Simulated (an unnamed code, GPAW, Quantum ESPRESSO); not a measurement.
# Angle-resolved view of monolayer T-VS2, part 2 of 7

Aim: the bands that angle-resolved photoemission would see on monolayer T-VS2, and the vacuum level.

unnamed code, Quantum ESPRESSO 7.5 and GPAW 26.7.0; DFT, PBEsol, plane-wave PAW, default files, scalar-relativistic (the session's first sound run).

So far, work function, upper face (eV): step 3 (relaxing the atoms) 5.49.

### 4. Bands by layer

The main run: bands along the zone's path, the projected DOS and the planar potential.

Input file input.yaml:

```yaml
crystal:
  lattice:
    - [3.0896369771, 0.0, 0.0]
    - [-1.5448184885, 2.6757041106, 0.0]
    - [0.0, 0.0, 17.8404779263]
  atoms:
    - { symbol: S, position: [0.3333333333, 0.6666666667, 0.5828081549] }
    - { symbol: V, position: [0.0, 0.0, 0.5], spin: 2.0 }
    - { symbol: S, position: [0.6666666667, 0.3333333333, 0.4171918451] }
magnetization:
  spin_polarized: true
kpoints:
  mp_grid: { grid: [18, 18, 1] }
scf:
  occupations: { method: fermi_dirac, width: 0.05 }
  n_extra_bands: 8
hamiltonian:
  xc: pbesol
  pseudopotentials: { kind: paw }
output:
  forces: true
  write_potential: true
  volumetric_format: []
  efg: { contact_densities: true }
  dos:
    projected: true
    de: 0.05
    e_range: [-30, 12]
    method: { smearing: { sigma: 0.15, scheme: gaussian } }
  eigenstates:
    kpoints:
      - [0.33333333, 0.33333333, 0.0]
      - [0.31666667, 0.31666667, 0.0]
      - [0.3, 0.3, 0.0]
      - [0.28333333, 0.28333333, 0.0]
      - [0.26666667, 0.26666667, 0.0]
      - [0.25, 0.25, 0.0]
      # [... 40 more points ...]
      - [0.36666667, 0.26666667, 0.0]
      - [0.35, 0.3, 0.0]
    e_range: [-8.0, 4.0]
    unfold:
      supercell_matrix: [[1, 0, 0], [0, 1, 0], [0, 0, 1]]
      layers:
        axis: 3
        edges: [0.192983, 0.437894, 0.466369, 0.533631, 0.562106, 0.807017]
```

Run with:

```sh
dft run input.yaml --threads 4 --pin off --max-ram 12288MiB --backend cpu --events-out ev --progress --plain --runs-dir out
```

Numbers of over 12 decimals in the logs are rounded to 6 here.

The log of the run:

```text
[...]
Crystal: 3 atoms, lattice volume = 147.486 Å³
Basis set: ecut = 420 eV, 2879 PW (Γ), exchange–correlation on 48×48×240 points (8 copies of the dense FFT grid, shifted against one another)
Bands: 21, of which v1, the nominal top of the filled ones, is band 13 counted from 1 (12 counted from 0)
Symmetry: 12 space group operations
[...]
k-points: 37 of 324
[...]
Starting moments: Σ|m| = 2 μB on 1 of 3 sites
[...]
SCF iter   1: F=—  HF=-4659.528770 eV  |F-HF|=—  |Δ(HF+E_count)|=         —  Δρ=5.54e-2 (↑5.54e-2 ↓2.52e-2)  dr2=3.11e0  dr2_m=1.86e0  M=0.301 μB ∫|m|=0.418 μB  β_m=0.30  ethr=3.10e-3  ⟨swp⟩=10.0  Hψ=11256  notcnv=0  defer=14
[...]
SCF iter  11: F=-4657.854663 eV  HF=-4657.854663 eV  |F-HF|=1.73e-11  |Δ(HF+E_count)|=  1.86e-10  Δρ=7.18e-8 (↑7.18e-8 ↓4.71e-8)  dr2=2.68e-12  dr2_m=4.11e-12  M=0.299 μB ∫|m|=0.358 μB  ethr=1.00e-12  ⟨swp⟩=14.5  Hψ=10744  notcnv=0
SCF 1 converged in 11 iterations: F = -4657.854663 eV  dr2 = 2.68e-12
[...]
NSCF: frozen V_eff on 48 k-points
SCF converged after 11 iterations
Magnetization: 0.2990 μB (12.6495 up, 12.3505 down)
Absolute magnetization: 0.3580 μB (∫|ρ↑−ρ↓|, with the PAW one-centre terms)
[...]
Per-site moments (μB) at R_I (Å): [(-0.00594831, 0.955405), (0.247037, 0.955405), (-0.00594831, 0.955405)]
Free energy (F): -4657.854663 eV
[...]
Internal energy: -4657.839453 eV  (E = F + TS)
E sigma→0 (E₀):  -4657.847058 eV
Entropy (-TS):   -0.015210 eV (-5.070 meV/atom)
Fermi energy:    -0.391068 eV
[...]
--- Forces (eV/Å), atoms counted from 1 ---
  atom   1  S      0.00000000     0.00000000     0.06269034
  atom   2  V      0.00000000     0.00000000     0.00000000
  atom   3  S     -0.00000000    -0.00000000    -0.06269034
  max |Σ_I F_I| component: 1.05e-30 eV/Å
--- PAW observables at the nuclei: V_zz in 10²¹ V/m², potentials from the cell's mean, atoms counted from 1 ---
  atom   1  S  V_zz =    -5.723950   η = 0.0000   by run symmetry: allowed
            electrostatic potential = -1624.603315 V   contact ρ = 19704.586456 e/Å³   contact ρ_s (e/Å³): all electrons -0.041013, valence -0.043879
  atom   2  V  V_zz =    -5.310961   η = 0.0000   by run symmetry: allowed
[...]
atom   3  S  V_zz =    -5.723950   η = 0.0000   by run symmetry: allowed
[...]
--- Band table (eV; the first three rows and the last of 74) ---
  k-point 0 ↑: bands = [... 9 lower, -2.7555, -0.5542, -0.5542, -0.4739, 0.3986, 0.3986, 3.2754, 3.2754, ... 4 higher]
  k-point 1 ↑: bands = [... 9 lower, -2.4998, -0.8004, -0.7058, -0.5003, 0.4379, 0.5222, 3.0755, 3.2297, ... 4 higher]
  k-point 2 ↑: bands = [... 9 lower, -2.2237, -1.4507, -1.0049, -0.5413, 0.5181, 0.7359, 2.6422, 3.1234, ... 4 higher]
  k-point 36 ↓: bands = [... 9 lower, -3.9735, -3.3575, -3.3575, 0.8407, 0.8407, 0.9365, 2.6882, 2.6882, ... 4 higher]
```

It took 7.2 s on 4 threads of Intel Xeon Platinum 8488C (Sapphire Rapids), shared host; peak memory 0.67 GiB; 25 s of CPU time.

This step gave:

| Quantity | Value |
| --- | --- |
| free energy | -4657.8547 eV |
| energy at zero smearing | -4657.8471 eV |
| smearing term TS | 0.01521 eV |
| Fermi energy | -0.3911 eV |
| magnetization | 0.2990 μB |
| absolute magnetization | 0.3580 μB |
| site moments | -0.005948, 0.2470, -0.005948 μB |
| zero of energy | Fermi level |
| share of occupied states in no projected shell | 0.0129 of the occupied states in the window |
| DOS at the Fermi level | 1.964 states/eV/cell |
| work function, upper face | 5.468 eV |
| work function, lower face | 5.468 eV |

A(k,E), total, spin up over k along the path and E. Zero: Fermi level.

Values in eV⁻¹, 12 rows by 16 columns, each cell a mean:
```
1.39 0.67 0.54 1.20 1.54 0.84 0.29 0.52 1.06 1.12 0.94 0.42 0.36 0.80 0.97 1.41
0.56 1.15 1.37 0.90 0.49 0.35 0.24 0.29 0.54 0.71 0.70 0.89 0.97 0.97 0.88 0.54
2.38 1.94 1.41 1.41 1.66 1.74 1.79 1.77 1.61 1.48 1.37 1.12 1.03 1.10 1.55 2.36
0.30 0.48 0.91 1.04 1.04 1.38 2.52 1.93 1.06 0.62 0.33 0.27 0.27 0.74 0.79 0.32
0.11 0.13 0.20 0.50 1.05 1.62 0.71 1.26 1.48 1.51 1.61 1.65 1.57 0.51 0.15 0.12
0.17 0.26 0.82 1.12 1.79 1.24 0.74 0.98 1.53 1.23 1.08 0.63 0.66 0.89 0.26 0.17
1.54 1.39 1.40 1.67 1.25 1.25 2.10 1.61 1.22 1.35 1.21 1.59 1.58 1.62 1.71 1.53
1.43 2.04 1.68 0.97 0.73 0.83 0.32 0.59 0.85 0.81 0.71 1.05 1.13 1.42 1.80 1.44
1.22 0.85 1.36 1.84 0.87 0.19 0.12 0.14 0.41 1.47 1.63 0.60 0.39 0.41 0.70 1.23
1.76 1.57 0.89 0.31 0.68 0.82 0.70 0.76 0.82 0.46 0.81 1.03 0.88 0.89 1.16 1.72
0.17 0.17 0.10 0.07 0.08 0.17 0.30 0.23 0.11 0.07 0.11 0.63 0.88 0.88 0.61 0.19
0.06 0.06 0.04 0.04 0.03 0.04 0.05 0.04 0.04 0.03 0.04 0.08 0.16 0.13 0.08 0.06
```
Columns: k along the path (Å⁻¹) from 0 to 3.21; rows upwards: E (eV) from -7.7 to 3.18.

A(k,E), total, spin dn over k along the path and E. Zero: Fermi level.

Values in eV⁻¹, 12 rows by 16 columns, each cell a mean:
```
1.27 0.84 0.74 1.17 1.44 0.72 0.26 0.45 1.02 1.09 0.79 0.37 0.36 0.76 1.01 1.29
1.05 1.33 1.39 1.11 0.78 0.44 0.26 0.34 0.75 1.14 1.30 1.31 1.28 1.34 1.46 1.10
1.93 1.78 1.55 1.26 1.46 1.77 1.94 1.86 1.46 1.04 0.76 0.68 0.67 0.70 1.14 1.87
0.19 0.26 0.54 0.91 1.01 1.56 2.67 2.21 1.19 0.89 0.48 0.31 0.31 0.82 0.55 0.20
0.10 0.12 0.18 0.50 1.07 1.40 0.42 0.88 1.37 1.27 1.49 1.63 1.57 0.39 0.13 0.10
0.18 0.28 0.86 1.20 1.80 1.20 0.80 1.01 1.51 1.19 1.05 0.62 0.62 0.94 0.28 0.18
1.64 1.47 1.49 1.58 1.18 1.26 2.06 1.62 1.17 1.34 1.18 1.59 1.61 1.66 1.78 1.63
1.34 1.98 1.60 1.00 0.75 0.77 0.27 0.50 0.87 0.82 0.78 1.04 1.09 1.33 1.77 1.35
1.32 0.86 1.39 1.81 0.88 0.19 0.12 0.14 0.41 1.49 1.60 0.59 0.37 0.39 0.68 1.33
1.65 1.52 0.79 0.27 0.61 0.83 0.76 0.80 0.80 0.38 0.75 1.03 0.87 0.89 1.18 1.62
0.16 0.16 0.10 0.07 0.08 0.14 0.23 0.19 0.10 0.07 0.10 0.59 0.88 0.87 0.56 0.17
0.06 0.05 0.04 0.03 0.03 0.04 0.04 0.04 0.03 0.03 0.04 0.08 0.14 0.12 0.07 0.06
```
Columns: k along the path (Å⁻¹) from 0 to 3.21; rows upwards: E (eV) from -7.7 to 3.18.

A(k,E), top over k along the path and E. Zero: Fermi level.

Ten even steps from '0' (0.01 eV⁻¹) to '9' (1.73 eV⁻¹), each cell a mean:
```
310000245431012322221000121113
012112221100000122100000001210
000111100000000011000000000000
110011122221112333321100000111
222222234468886432110000000122
001111111124642110000000001110
000000111124343211000000021000
000000001242123222221111210000
000000123420002333344566200000
000013444520002555422112310000
000243246333233332353211241000
224424643223542243334554466422
776465232123232113112333345677
666962221220001211211233346666
235335412100000122343222112432
342125641000000013552100001143
964563222100000123344433334459
455410001232222310013223322354
011000000011211000001321123310
000000000000000000000133331000
000000000000000000000000000000
000000000000000000000000000000
```
Columns: k along the path (Å⁻¹) from 0 to 3.21; rows upwards: E (eV) from -7.7 to 3.18.

A(k,E), middle over k along the path and E. Zero: Fermi level.

Ten even steps from '0' (0.02 eV⁻¹) to '9' (4.00 eV⁻¹), each cell a mean:
```
631001244320001222332111122236
233323321000000123210001112331
123443210000000011112333333211
665444443210001234566666667766
987644444432123333333334433479
123444321122322111000000012322
000012333347984322100000022100
000000011244345322332111210000
000000001321002222223333100000
000000012210001211110000100000
000010122111111110011000110000
111101322234543332212211122111
332122111123332111111222211233
112320110120001200000122223211
001112112100000121112111111100
010002331000000002320000000010
211121112000000012111000000112
111100001121112210001000000011
000000000001110000000100000000
000000000000000000000000000000
000000000000000000000000000000
000000000000000000000000000000
```
Columns: k along the path (Å⁻¹) from 0 to 3.21; rows upwards: E (eV) from -7.7 to 3.18.

Peaks of A(k,E) at the labelled points: for each region the eleven nearest the zero at most, each over 6 % of that point's highest, and the highest may be left out; weight and spread sum the levels within three half widths or 0.3 eV, so near peaks share levels. Peaks of the spectral function, the first 40 of 47 rows:

```tsv
point	weight on	E (eV)	A (1/eV)	weight near the peak	rms spread of levels (eV)
K	total	-5.1	8.508	6	0.08
K	total	-3.58	4.028	4	0.284
K	total	-3	6.68	6	0.282
K	total	1.08	6.968	6	0.132
K	total	3.02	5.979	4	0.059
K	top	-5.1	2.43	1.732	0.082
K	top	-3.58	1.455	1.291	0.278
K	top	-3	1.764	1.809	0.296
K	top	1.08	0.589	0.481	0.12
K	top	3.02	0.782	0.525	0.059
K	middle	-5.12	1.54	1.026	0.066
K	middle	-3	2.131	1.422	0.145
K	middle	1.06	4.973	4.315	0.133
K	middle	3.02	3.656	2.442	0.059
Γ	total	-5.76	3.153	2	0.033
Γ	total	-2.66	7.068	6	0.157
Γ	total	0.04	7.239	6	0.137
Γ	total	0.78	7.055	5	0.236
Γ	top	-5.76	0.753	0.48	0.033
Γ	top	-2.38	1.254	1.137	0.163
Γ	top	0.18	0.698	1.192	0.371
Γ	top	0.78	2.468	1.662	0.169
Γ	middle	-5.76	1.218	0.771	0.033
Γ	middle	-2.68	3.375	2.366	0.105
Γ	middle	0	4.561	3.996	0.135
M	total	-6.48	3.268	2	0.024
M	total	-5.26	3.368	2	0.007
M	total	-3.7	3.46	2	0.042
M	total	-2.94	3.85	4	0.252
M	total	-2.46	3.861	4	0.252
M	total	-1.02	5.614	4	0.103
M	total	1.38	2.971	4	0.321
M	total	1.62	2.904	4	0.321
M	top	-6.48	0.943	0.576	0.024
M	top	-5.26	1.178	0.711	0.007
M	top	-3.7	0.787	0.45	0.042
M	top	-2.94	0.835	1.008	0.246
M	top	-2.46	1.103	1.008	0.246
M	top	-1.04	1.456	0.98	0.086
M	top	1.68	0.124	0.097	0.213
```

The DOS has structure finer than the step of the table below, so its rows give means over 1 eV, whole bins alone (the curve runs from -16.6 to 6.72 eV). Peaks (eV: height): total -5.1: 4.04, -3.7: 3.32, -2.7: 3.63, 1.1: 4.79; S 3p -5.2: 3.18, -3.7: 2.18, -2.5: 2.50, 3.4: 1.47; V 3d -0.1: 1.50, 1.3: 3.42, 2.7: 1.40, 3.5: 1.55; S 3s -12.3: 2.91; V 4p* 6.6: 2.33.

* holds the states left over by the projection beside any projected weight of its own. The DOS by E, zero at the Fermi level; means over each step; values in states/eV/cell:

```tsv
E (eV)	total	S 3p	V 3d	S 3s	V 4p*	V 4s
-16	0	0	0	0	0	0
-15	0.110	0.00235	6.0e-5	0.0617	1.6e-4	0.0455
-14	0.542	0.0245	0.00274	0.355	0.00329	0.156
-13	1.89	0.0749	0.118	1.57	0.0138	0.108
-12	1.46	0.0312	0.117	1.28	0.00968	0.0179
-11	0	0	0	0	0	0
-10	0	0	0	0	0	0
-9	0	0	0	0	0	0
-8	0	0	0	0	0	0
-7	0.0290	0.0205	0.00548	2.2e-4	2.8e-4	0.00246
-6	0.857	0.603	0.165	0.0239	0.0119	0.0537
-5	2.48	1.85	0.448	0.0691	0.0566	0.0500
-4	2.17	1.46	0.563	0.0726	0.0509	0.0306
-3	3.07	1.91	1.01	0.0851	0.0496	0.0161
-2	2.35	1.79	0.439	0.0637	0.0544	0.00872
-1	1.17	0.670	0.459	0.0124	0.0294	0.00205
0	1.57	0.393	1.13	0.00833	0.0373	0.00252
1	3.14	0.896	2.18	0.0117	0.0362	0.0164
2	1.54	0.290	1.18	0.0118	0.0341	0.0196
3	2.30	0.924	1.18	0.0718	0.113	0.00424
4	1.31	0.497	0.674	0.0569	0.0629	0.0230
5	0.273	0.00252	0.00358	0.00617	0.250	0.0106
6	1.25	0.0170	0.0177	0.0141	1.16	0.0479
```

This run's widths, added to any smearing of the DOS itself: Gaussian 0.2 eV, Lorentzian 0.1 eV plus 0.05 an eV of depth. Table of intensity by binding energy, zero at the Fermi level; values in % of the maximum within 13 eV:

```tsv
binding energy (eV)	21.2 eV	60 eV	100 eV	1486.7 eV	8047.8 eV
-1	1.40	1.54	1.51	0.741	0.294
0	39.4	54.1	49.0	11.3	2.03
1	39.6	41.4	40.7	16.9	3.92
2	61.4	50.2	54.1	34.7	10.6
3	91.6	91.6	91.8	44.8	13.6
4	59.5	54.2	56.2	32.2	10.6
5	68.4	54.3	59.2	39.7	12.6
6	23.2	19.1	20.6	14.2	5.35
7	3.51	3.12	3.35	2.76	1.44
8	1.25	1.36	1.47	1.83	1.36
9	0.701	1.10	1.20	2.22	1.97
10	0.460	1.37	1.50	3.76	3.61
11	0.328	2.96	3.28	9.77	9.68
12	-	18.5	20.6	64.9	64.9
13	-	21.3	24.0	78.6	78.9
14	-	6.81	7.97	29.5	30.3
15	-	2.21	2.58	9.41	9.71
16	-	0.842	0.959	3.13	3.16
```

Maxima picked by a test of local sharpness, so broad peaks and shoulders can be missing; peaks within 0.45 eV of a curve's cut are left out. Valence peaks, by row:

```tsv
photon energy (eV)	binding energy (eV)	height (% of the maximum within 13 eV)	main shell	its share (%)
21.2	5.1	70.44	S 3p	70.08
21.2	3.6	77.42	S 3p	56.6
21.2	2.7	100	S 3p	51.14
21.2	1.65	56	S 3p	68.02
21.2	0.2	63.9	V 3d	82.25
60	12.45	29.14	S 3s	60.98
60	5.05	55.16	V 3d	60.43
60	2.75	100	V 3d	77.42
60	1.6	45.04	V 3d	63.3
60	0.2	87.57	V 3d	94.27
100	12.5	32.23	S 3s	67.87
100	5.05	60.36	S 3p	49.72
100	3.6	74.26	V 3d	61.97
100	2.75	100	V 3d	67.7
100	1.6	48.63	V 3d	51.27
100	0.2	79.39	V 3d	90.94
1487	12.45	100	S 3s	96.8
1487	5.1	41.11	S 3p	77.08
1487	3.6	40.38	S 3p	69.64
1487	2.65	47.96	S 3p	69.44
1487	0.2	18.39	V 3d	54.46
8048	12.5	100	S 3s	98.25
8048	5.1	12.92	S 3p	54.01
8048	3.65	12.63	S 3p	48.91
```

From the Fermi level. The planar mean, electrostatic potential by z:

```tsv
z (Å)	planar mean, electrostatic potential (eV)
0.0	5.47
0.5	5.47
1.0	5.47
1.5	5.47
2.0	5.47
2.5	5.47
3.0	5.47
3.5	5.47
4.0	5.47
4.5	5.46
5.0	5.44
5.5	5.36
6.0	4.90
6.5	2.67
7.0	-5.34
7.5	-8.77
8.0	-7.11
8.5	-8.96
9.0	-10.4
9.5	-7.72
10.0	-8.04
10.5	-8.39
11.0	-2.46
11.5	3.79
12.0	5.13
12.5	5.40
13.0	5.45
13.5	5.46
14.0	5.47
14.5	5.47
15.0	5.47
15.5	5.47
16.0	5.47
16.5	5.47
17.0	5.47
17.5	5.47
```

The intensity has structure finer than the step of the table below, so its rows give means over 1 eV, whole bins alone (the curve runs from -16.6 to 1.43 eV). Peaks (eV: height): S K-beta -2.6: 99.9; S K-beta, E along x -5.1: 87.6, -2.8: 89.9; S K-beta, E along y -5.1: 87.6, -2.8: 89.9; S K-beta, E along z -2.4: 126; S L2,3 -12.5: 99.8.

Shapes are the site's partial DOS without matrix elements, which overweights lines from ligand s bands. Intensity against emission energy less the core level's binding energy, zero at the Fermi level; means over each step; values in % of the unpolarised maximum:

```tsv
emission energy less the core level's binding energy (eV)	S K-beta	S K-beta, E along x	S K-beta, E along y	S K-beta, E along z	S L2,3	V L-alpha
-16	0.602	0.612	0.612	0.580	3.05	0.473
-15	1.01	1.03	1.03	0.958	9.73	0.865
-14	1.97	2.14	2.14	1.64	30.9	2.52
-13	3.10	3.43	3.43	2.44	79.1	9.50
-12	2.51	2.55	2.55	2.43	65.6	9.27
-11	1.69	1.72	1.72	1.64	11.4	2.31
-10	1.89	1.96	1.96	1.76	3.60	1.21
-9	2.70	2.85	2.85	2.40	1.84	1.21
-8	4.71	5.16	5.16	3.82	1.16	1.78
-7	12.4	14.7	14.7	7.91	0.968	4.92
-6	40.6	47.6	47.6	26.8	2.22	19.9
-5	76.5	81.2	81.2	67.1	4.45	42.7
-4	80.1	68.9	68.9	102	4.92	59.7
-3	95.7	85.9	85.9	115	5.78	91.6
-2	85.8	73.5	73.5	110	4.23	56.6
-1	45.6	45.4	45.4	45.7	1.29	55.3
0	18.0	16.9	16.9	18.9	0.616	57.6
```

Sums over each group's atoms; left-over states aren't shared out by site. Site centres, by row:

```tsv
group	element	shell	occupied states	centre of occupied part (eV)	centre up to the window's top (eV)
layer 1	S	3s	1.8	-11.94	-11.19
layer 1	S	3p	4.328	-3.536	-2.101
layer 2	V	4s	0.4923	-10.7	-6.353
layer 2	V	3d	3.941	-3.269	-0.1855
layer 3	S	3s	1.8	-11.94	-11.19
layer 3	S	3p	4.328	-3.536	-2.101
```

Shapes are the site's partial DOS without matrix elements, which overweights lines from ligand s bands. Emission peaks, by row:

```tsv
line	energy (eV)	height (%)
S K-beta	-5	80.85
S K-beta	-2.6	100
S K-beta, E along x	-5.1	87.65
S K-beta, E along x	-2.8	89.88
S K-beta, E along y	-5.1	87.65
S K-beta, E along y	-2.8	89.88
S K-beta, E along z	-3.6	113.3
S K-beta, E along z	-2.4	125.8
S L2,3	-12.5	100
S L2,3	-3	6.016
V L-alpha	-12.5	13.51
V L-alpha	-4.85	45.66
V L-alpha	-2.85	100
V L-alpha	-0.3	88.55
```

The spectra weight each projected shell by its atomic cross section (Dirac–Hartree–Slater) and angular factor, for unpolarised light with the analyser at 54.7° from the beam. Broadening, on top of any smearing of the DOS itself: a Gaussian of 0.2 eV and a Lorentzian of 0.1 eV plus 0.05 times the binding energy (full widths), Fermi edge at 300 K. Each atom is damped by exp[−depth/(λ cos θ)], θ = 0° from the normal, λ from the universal curve. Curves are cut 10 eV under the photon energy, above any shell that the free atom's threshold puts out of reach, or at the lower edge of the window: 11.2 eV at 21.2 eV, 16.6 eV at 60 eV, 16.6 eV at 100 eV, 16.6 eV at 1486.7 eV and 16.6 eV at 8047.8 eV. A star in tables and legends marks shells that hold the states left over by the projection (1.3 % of the filled ones), a stand-in for orbitals that the files don't project on. Dipole terms alone, which is rough above 3 keV; no background, satellites or final-state effects.

How the area divides among the shells (%):

```tsv
shell	21.2 eV	60 eV	100 eV	1486.7 eV	8047.8 eV
S 3s	0.0	9.7	11.6	54.9	83.5
S 3p	55.6	22.1	30.7	34.4	11.4
V 4s	0.1	0.3	0.3	1.9	4.2
V 3d	44.2	67.8	57.3	8.5	0.8
```

Cross sections used, in Mb an electron:

```tsv
shell	21.2 eV	60 eV	100 eV	1486.7 eV	8047.8 eV
S 3s	-	0.19	0.12	9.8e-4	1.5e-5
S 3p	1.1	0.18	0.13	2.5e-4	8.4e-7
V 4s	0.075	0.045	0.024	2.5e-4	5.5e-6
V 3d	2.0	1.3	0.54	1.4e-4	1.3e-7
```

Regions along c: top from 10.0 to 14.4 Å, middle from 8.3 to 9.5 Å.

States with weight above 0.08 nearest the zero at K of the zone, within the window kept, -6.5 to 3.2 eV (levels that the program groups as degenerate share a row):

```tsv
E (eV)	weight, total	weight, top	weight, middle	spin
-3.60	1.00	0.39	0.04	up
-3.58	1.00	0.39	0.04	down
-3.02	2.00	0.51	0.67	up
-2.97	2.00	0.52	0.66	down
1.01	1.00	0.03	0.76	up
1.01	2.00	0.21	1.40	up
1.23	2.00	0.21	1.40	down
1.33	1.00	0.03	0.76	down
2.96	2.00	0.27	1.22	up
3.08	2.00	0.26	1.23	down
```

States with weight above 0.08 nearest the zero at Γ of the zone, within the window kept, -6.5 to 3.2 eV (levels that the program groups as degenerate share a row):

```tsv
E (eV)	weight, total	weight, top	weight, middle	spin
-2.72	2.00	0.25	1.08	up
-2.63	2.00	0.26	1.05	down
-2.36	1.00	0.31	0.11	up
-2.35	1.00	0.31	0.12	down
-0.16	2.00	0.07	1.52	up
-0.08	1.00	0.15	0.48	up
0.09	2.00	0.07	1.52	down
0.19	1.00	0.15	0.48	down
0.78	2.00	0.76	0.08	down
0.79	2.00	0.76	0.08	up
```

States with weight above 0.08 nearest the zero at M of the zone, within the window kept, -6.5 to 3.2 eV (levels that the program groups as degenerate share a row):

```tsv
E (eV)	weight, total	weight, top	weight, middle	spin
-2.46	1.00	0.30	0.21	up
-2.44	1.00	0.30	0.21	down
-1.04	1.00	0.35	0.08	down
-1.04	1.00	0.35	0.08	up
-1.01	1.00	0.14	0.52	up
-0.80	1.00	0.14	0.52	down
1.09	1.00	0.00	0.94	up
1.36	1.00	0.00	0.94	down
1.65	1.00	0.05	0.78	up
1.96	1.00	0.04	0.78	down
```

The largest force component on a free atom is 0.063 eV/Å. The relaxation held a dispersion term that this run leaves out, so the two needn't agree; the term doesn't enter the levels. At the Fermi level the DOS is 1.96 states/eV a cell, and on the broadened curves V 3d holds 74 % of the total there.

(Continued in part 3 of 7.)

[Logs are printed without paths, hosts, clocks, repeated set-up lines and the standing remarks that a program may print on its own settings, such as how far it seeks lower states.]

[Hosts, paths, dates, database ids (printed as entryN), source tags and the programs' standing remarks are cut or masked in the printed files.]

[Maps of the electrostatic potential energy from the unnamed code leave out the sawtooth potential of an applied field or a dipole correction, so their vacuum need not be flat; work functions include it.]
